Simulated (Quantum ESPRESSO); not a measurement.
# GaAs (F-43m): a volume series of phonon spectra

Wanted: mode Grüneisen parameters of GaAs and a free-energy fit over volumes.

Experimental results on record:
- volume expansion coefficient 16.2 1e-6/K, heat capacity C_P per formula unit 46.8 J/mol/K and bulk modulus 74.8 GPa near room temperature (given in “High-Throughput Prediction of Finite-Temperature Properties using the Quasi-Harmonic Approximation”, 2016, arXiv:1603.06924)

Method: DFT PBE+D3(BJ), scalar-relativistic, plane waves, GBRV ultrasoft pseudopotentials, in Quantum ESPRESSO 7.5.

## (1) Set-up

Symmetry: F-43m, No. 216, cubic system. Conventional cell: a = 5.654 Å, b = 5.654 Å, c = 5.654 Å, α = 90.00°, β = 90.00°, γ = 90.00°. Nearest to Ga lie 4 As at 2.45 Å. As has 4 Ga at 2.45 Å nearest. Farther neighbours are not listed.

Coordinates:

```cif
data_structure
_symmetry_space_group_name_H-M 'P 1'
_symmetry_Int_Tables_number 1
_cell_length_a 3.9978
_cell_length_b 3.9978
_cell_length_c 3.9978
_cell_angle_alpha 60.000
_cell_angle_beta 60.000
_cell_angle_gamma 60.000
_cell_volume 45.18
loop_
_atom_site_label
_atom_site_type_symbol
_atom_site_fract_x
_atom_site_fract_y
_atom_site_fract_z
_atom_site_occupancy
Ga1 Ga 0.00000 0.00000 0.00000 1
As2 As 0.25000 0.25000 0.25000 1
```

## (2) Probe on a coarse mesh

Before spending time, one coarse run tells the gap and the pressure of the starting cell.

probe.in

```
&CONTROL
  calculation = 'scf'
  prefix      = 'x'
  outdir      = './tmp'
  pseudo_dir  = './pseudo'
  tprnfor     = .true.
  tstress     = .true.
  verbosity   = 'high'
/
&SYSTEM
  ibrav           = 0
  nat             = 2
  ntyp            = 2
  ecutwfc         = 45.0
  ecutrho         = 270.0
  occupations     = 'smearing'
  smearing        = 'gaussian'
  degauss         = 0.01
  vdw_corr        = 'grimme-d3'
  dftd3_version   = 4
  dftd3_threebody = .false.
/
&ELECTRONS
  conv_thr         = 1.0d-07
  mixing_beta      = 0.7
  electron_maxstep = 100
/
ATOMIC_SPECIES
 Ga     69.7230  Ga.upf
 As     74.9216  As.upf
CELL_PARAMETERS angstrom
     0.000000000    2.826850000    2.826850000
     2.826850000    0.000000000    2.826850000
     2.826850000    2.826850000    0.000000000
ATOMIC_POSITIONS crystal
 Ga     0.000000000   0.000000000   0.000000000
 As     0.250000000   0.250000000   0.250000000
K_POINTS automatic
 6 6 6 0 0 0
```

Started as:

```bash
$ OMP_NUM_THREADS=1 mpirun -n 8 pw.x -nk 8 -in probe.in > probe.out
```

Log:

```text
Program PWSCF v.7.5

     This program is part of the open-source Quantum ESPRESSO suite
     for quantum simulation of materials; please cite
         "P. Giannozzi et al., J. Phys.:Condens. Matter 21 395502 (2009);
         "P. Giannozzi et al., J. Phys.:Condens. Matter 29 465901 (2017);
         "P. Giannozzi et al., J. Chem. Phys. 152 154105 (2020);
     in publications or presentations arising from this work. More details at

     Message from routine setup:
     using ibrav=0 with symmetry is DISCOURAGED, use correct ibrav instead

     G-vector sticks info
     --------------------
     sticks:   dense  smooth     PW     G-vecs:    dense   smooth      PW
     Sum        1069     703    211                22995    12387    2109

     Using Slab Decomposition

     bravais-lattice index     =            0
     lattice parameter (alat)  =       7.5547  a.u.
     unit-cell volume          =     304.8842 (a.u.)^3
     number of atoms/cell      =            2
     number of atomic types    =            2
     number of electrons       =        24.00
     number of Kohn-Sham states=           16
     kinetic-energy cutoff     =      45.0000  Ry
     charge density cutoff     =     270.0000  Ry
     scf convergence threshold =      1.0E-07
     mixing beta               =       0.7000
     number of iterations used =            8  plain     mixing
     Exchange-correlation= SLA  PW   PBE  PBE
                           (   1   4   3   4   0   0   0)

     celldm(1)=   7.554690  celldm(2)=   0.000000  celldm(3)=   0.000000
     celldm(4)=   0.000000  celldm(5)=   0.000000  celldm(6)=   0.000000

     crystal axes: (cart. coord. in units of alat)
               a(1) = (   0.000000   0.707107   0.707107 )
               a(2) = (   0.707107   0.000000   0.707107 )
               a(3) = (   0.707107   0.707107   0.000000 )

     reciprocal axes: (cart. coord. in units 2 pi/alat)
               b(1) = ( -0.707107  0.707107  0.707107 )
               b(2) = (  0.707107 -0.707107  0.707107 )
               b(3) = (  0.707107  0.707107 -0.707107 )

     PseudoPot. # 1 for Ga read from file:
     ./pseudo/Ga.upf
     Pseudo is Ultrasoft + core correction, Zval = 19.0
     Using radial grid of  871 points,  6 beta functions with:
                l(1) =   0
                l(2) =   0
                l(3) =   1
                l(4) =   1
                l(5) =   2
                l(6) =   2
     Q(r) pseudized with  8 coefficients,  rinner =    1.250   1.250   1.250
                                                       1.250   1.250

     PseudoPot. # 2 for As read from file:
     ./pseudo/As.upf
     Pseudo is Ultrasoft + core correction, Zval =  5.0
     Using radial grid of  875 points,  6 beta functions with:
                l(1) =   0
                l(2) =   0
                l(3) =   1
                l(4) =   1
                l(5) =   2
                l(6) =   2
     Q(r) pseudized with  8 coefficients,  rinner =    1.300   1.300   1.300
                                                       1.300   1.300

     atomic species   valence    mass     pseudopotential
     Ga               19.00    69.72300     Ga( 1.00)
     As                5.00    74.92160     As( 1.00)

     24 Sym. Ops. (no inversion) found

                                    s                        frac. trans.

      isym =  1     identity

 cryst.   s( 1) = (     1          0          0      )
                  (     0          1          0      )
                  (     0          0          1      )

 cart.    s( 1) = (  1.0000000 -0.0000000  0.0000000 )
                  ( -0.0000000  1.0000000  0.0000000 )
                  ( -0.0000000  0.0000000  1.0000000 )

      isym =  2     180 deg rotation - cart. axis [0,0,1]

 cryst.   s( 2) = (     0          1         -1      )
                  (     1          0         -1      )
                  (     0          0         -1      )

 cart.    s( 2) = ( -1.0000000  0.0000000  0.0000000 )
                  (  0.0000000 -1.0000000  0.0000000 )
                  (  0.0000000 -0.0000000  1.0000000 )

      isym =  3     180 deg rotation - cart. axis [0,1,0]

 cryst.   s( 3) = (     0         -1          1      )
                  (     0         -1          0      )
                  (     1         -1          0      )

 cart.    s( 3) = ( -1.0000000 -0.0000000 -0.0000000 )
                  (  0.0000000  1.0000000 -0.0000000 )
                  (  0.0000000  0.0000000 -1.0000000 )

      isym =  4     180 deg rotation - cart. axis [1,0,0]

 cryst.   s( 4) = (    -1          0          0      )
                  (    -1          0          1      )
                  (    -1          1          0      )

 cart.    s( 4) = (  1.0000000  0.0000000 -0.0000000 )
                  ( -0.0000000 -1.0000000 -0.0000000 )
                  ( -0.0000000 -0.0000000 -1.0000000 )

      isym =  5     120 deg rotation - cart. axis [-1,-1,-1]

 cryst.   s( 5) = (     0          0          1      )
[...]
cart.    s( 5) = (  0.0000000  1.0000000 -0.0000000 )
[...]
isym =  6     120 deg rotation - cart. axis [-1,1,1]

 cryst.   s( 6) = (     1         -1          0      )
[...]
cart.    s( 6) = ( -0.0000000 -1.0000000 -0.0000000 )
[...]
isym =  7     120 deg rotation - cart. axis [1,1,-1]

 cryst.   s( 7) = (    -1          1          0      )
[...]
cart.    s( 7) = ( -0.0000000  1.0000000  0.0000000 )
[...]
isym =  8     120 deg rotation - cart. axis [1,-1,1]

 cryst.   s( 8) = (     0          0         -1      )
[...]
cart.    s( 8) = (  0.0000000 -1.0000000  0.0000000 )
[...]
isym =  9     120 deg rotation - cart. axis [1,1,1]

 cryst.   s( 9) = (     0          1          0      )
[...]
cart.    s( 9) = ( -0.0000000  0.0000000  1.0000000 )
[...]
isym = 10     120 deg rotation - cart. axis [-1,1,-1]

 cryst.   s(10) = (    -1          0          1      )
[...]
cart.    s(10) = (  0.0000000 -0.0000000  1.0000000 )
[...]
isym = 11     120 deg rotation - cart. axis [1,-1,-1]

 cryst.   s(11) = (     1          0         -1      )
[...]
cart.    s(11) = (  0.0000000  0.0000000 -1.0000000 )
[...]
isym = 12     120 deg rotation - cart. axis [-1,-1,1]

 cryst.   s(12) = (     0         -1          0      )
[...]
k = 0.2357 0.2357-0.2357 (  1540 PWs)   bands (ev):

   -87.0279 -87.0273 -87.0273  -7.5163  -7.4368  -7.4368  -7.3714  -7.3714
    -4.2849   1.9135   6.3687   6.3687   8.5117  11.9945  11.9945  14.5568

     occupation numbers
     1.0000   1.0000   1.0000   1.0000   1.0000   1.0000   1.0000   1.0000
     1.0000   1.0000   1.0000   1.0000   0.0000   0.0000   0.0000   0.0000

          k =-0.3536-0.3536 0.3536 (  1538 PWs)   bands (ev):

   -87.0276 -87.0274 -87.0274  -7.5343  -7.4332  -7.4332  -7.3690  -7.3690
    -3.6656   0.6507   6.1538   6.1538   8.2940  11.9312  11.9312  15.0751

     occupation numbers
     1.0000   1.0000   1.0000   1.0000   1.0000   1.0000   1.0000   1.0000
     1.0000   1.0000   1.0000   1.0000   0.0000   0.0000   0.0000   0.0000

          k = 0.2357 0.0000-0.0000 (  1531 PWs)   bands (ev):

[...]
occupation numbers
[...]
k = 0.3536 0.1179-0.1179 (  1549 PWs)   bands (ev):

[...]
occupation numbers
[...]
k =-0.2357-0.4714 0.4714 (  1555 PWs)   bands (ev):

[...]
occupation numbers
[...]
k =-0.1179-0.3536 0.3536 (  1557 PWs)   bands (ev):

[...]
occupation numbers
[...]
k = 0.0000-0.2357 0.2357 (  1558 PWs)   bands (ev):

[...]
occupation numbers
[...]
k = 0.4714 0.0000-0.0000 (  1580 PWs)   bands (ev):

[...]
occupation numbers
[...]
k =-0.1179-0.5893 0.5893 (  1567 PWs)   bands (ev):

[...]
occupation numbers
[...]
k =-0.0000-0.4714 0.4714 (  1550 PWs)   bands (ev):

[...]
occupation numbers
[...]
k =-0.7071 0.0000 0.0000 (  1588 PWs)   bands (ev):

[...]
occupation numbers
[...]
k =-0.2357-0.4714 0.7071 (  1564 PWs)   bands (ev):

[...]
occupation numbers
[...]
k =-0.1179-0.3536 0.5893 (  1556 PWs)   bands (ev):

   -87.0278 -87.0277 -87.0276  -7.5478  -7.4246  -7.4132  -7.3811  -7.3693
    -3.1133   0.7935   3.6354   4.8368  10.9049  11.6549  13.5074  14.7242

     occupation numbers
     1.0000   1.0000   1.0000   1.0000   1.0000   1.0000   1.0000   1.0000
     1.0000   1.0000   1.0000   1.0000   0.0000   0.0000   0.0000   0.0000

          k =-0.7071 0.2357 0.0000 (  1558 PWs)   bands (ev):

   -87.0278 -87.0278 -87.0275  -7.5568  -7.4163  -7.4070  -7.3882  -7.3657
    -2.8792   0.6023   3.9493   4.0911  10.5709  10.7469  14.4264  14.7186

     occupation numbers
     1.0000   1.0000   1.0000   1.0000   1.0000   1.0000   1.0000   1.0000
     1.0000   1.0000   1.0000   1.0000   0.0000   0.0000   0.0000   0.0000

     the Fermi energy is     7.5744 ev

!    total energy              =    -455.71040376 Ry
     estimated scf accuracy    <       0.00000002 Ry
     smearing contrib. (-TS)   =      -0.00000225 Ry
     internal energy E=F+TS    =    -455.71040151 Ry

     The total energy is F=E-TS. E is the sum of the following terms:
     one-electron contribution =    -407.14331221 Ry
     hartree contribution      =     211.54679220 Ry
     xc contribution           =     -80.15836505 Ry
     ewald contribution        =    -179.90776521 Ry
     DFT-D3 Dispersion         =      -0.04775124 Ry

     convergence has been achieved in  10 iterations

     Forces acting on atoms (cartesian axes, Ry/au):

     atom    1 type  1   force =     0.00000000   -0.00000000    0.00000000
     atom    2 type  2   force =    -0.00000000    0.00000000   -0.00000000
     The non-local contrib.  to forces
     atom    1 type  1   force =     0.00000000    0.00000000   -0.00000000
     atom    2 type  2   force =    -0.00000000    0.00000000   -0.00000000
     The ionic contribution  to forces
     atom    1 type  1   force =    -0.00000000   -0.00000000   -0.00000000
     atom    2 type  2   force =    -0.00000000   -0.00000000   -0.00000000
     The local contribution  to forces
     atom    1 type  1   force =     0.00000000    0.00000000    0.00000000
     atom    2 type  2   force =    -0.00000000    0.00000000   -0.00000000
     The core correction contribution to forces
     atom    1 type  1   force =     0.00000000    0.00000000   -0.00000000
     atom    2 type  2   force =     0.00000000    0.00000000    0.00000000
     The Hubbard contrib.    to forces
     atom    1 type  1   force =     0.00000000    0.00000000    0.00000000
     atom    2 type  2   force =     0.00000000    0.00000000    0.00000000
     The SCF correction term to forces
     atom    1 type  1   force =    -0.00000000    0.00000000    0.00000000
     atom    2 type  2   force =    -0.00000000   -0.00000000    0.00000000

     DFT-D3 dispersion contribution to forces:
     atom    1 type  1   force =     0.00000000   -0.00000000    0.00000000
     atom    2 type  2   force =    -0.00000000    0.00000000   -0.00000000

     Total force =     0.000000     Total SCF correction =     0.000000

     DFT-D3 dispersion Force =     0.000000

     Computing stress (Cartesian axis) and pressure

          total   stress  (Ry/bohr**3)                   (kbar)     P=        3.57
   0.00002426  -0.00000000   0.00000000            3.57       -0.00        0.00
  -0.00000000   0.00002426   0.00000000           -0.00        3.57        0.00
   0.00000000   0.00000000   0.00002426            0.00        0.00        3.57

     kinetic stress (kbar)   8738.47     -0.00     -0.00
                               -0.00   8738.47     -0.00
                               -0.00     -0.00   8738.47

     local   stress (kbar)  -7811.45     -0.00     -0.00
                               -0.00  -7811.45     -0.00
                               -0.00     -0.00  -7811.45

     nonloc. stress (kbar)   1395.25     -0.00     -0.00
                               -0.00   1395.25     -0.00
                               -0.00     -0.00   1395.25

     hartree stress (kbar)  34023.42     -0.00      0.00
                               -0.00  34023.42      0.00
                                0.00      0.00  34023.42

     exc-cor stress (kbar)   9878.90      0.00     -0.00
                                0.00   9878.90     -0.00
                               -0.00     -0.00   9878.90

     corecor stress (kbar) -17261.39     -0.00     -0.00
                               -0.00 -17261.39     -0.00
                               -0.00     -0.00 -17261.39

     ewald   stress (kbar) -28934.86      0.00      0.00
                                0.00 -28934.86      0.00
                                0.00      0.00 -28934.86

     hubbard stress (kbar)      0.00      0.00      0.00
                                0.00      0.00      0.00
                                0.00      0.00      0.00

     DFT-D   stress (kbar)    -24.77      0.00     -0.00
[...]
XDM     stress (kbar)      0.00      0.00      0.00
[...]
dft-nl  stress (kbar)      0.00      0.00      0.00
                                0.00      0.00      0.00
                                0.00      0.00      0.00

     TS-vdW  stress (kbar)      0.00      0.00      0.00
                                0.00      0.00      0.00
                                0.00      0.00      0.00

     MDB     stress (kbar)      0.00      0.00      0.00
                                0.00      0.00      0.00
                                0.00      0.00      0.00

     3D-RISM stress (kbar)      0.00      0.00      0.00
                                0.00      0.00      0.00
                                0.00      0.00      0.00

     Writing all to output data dir ./tmp/x.save/ :
     XML data file, charge density, pseudopotentials, collected wavefunctions

   JOB DONE.
```

The job ended after 2.3 s (8 MPI ranks of AMD EPYC 9B45 (Zen 5), shared host).

This step gave:

- volume per atom: 22.59 Å³
- pressure: 0.357 GPa
- gap on the k-mesh: 0.5221 eV

The start is under 0.36 GPa at this level and looks like an insulator or semiconductor on this mesh.

[end of part 1 of 9]

[Logs are printed without paths, hosts, clocks, repeated set-up lines and the standing remarks that a program may print on its own settings, such as how far it seeks lower states.]

[Hosts, paths, dates, database ids (printed as entryN), source tags and the programs' standing remarks are cut or masked in the printed files.]

[A step with changed settings may run another functional than the one named; its input shows which.]

[Of the runs on displaced cells, only some may be shown.]
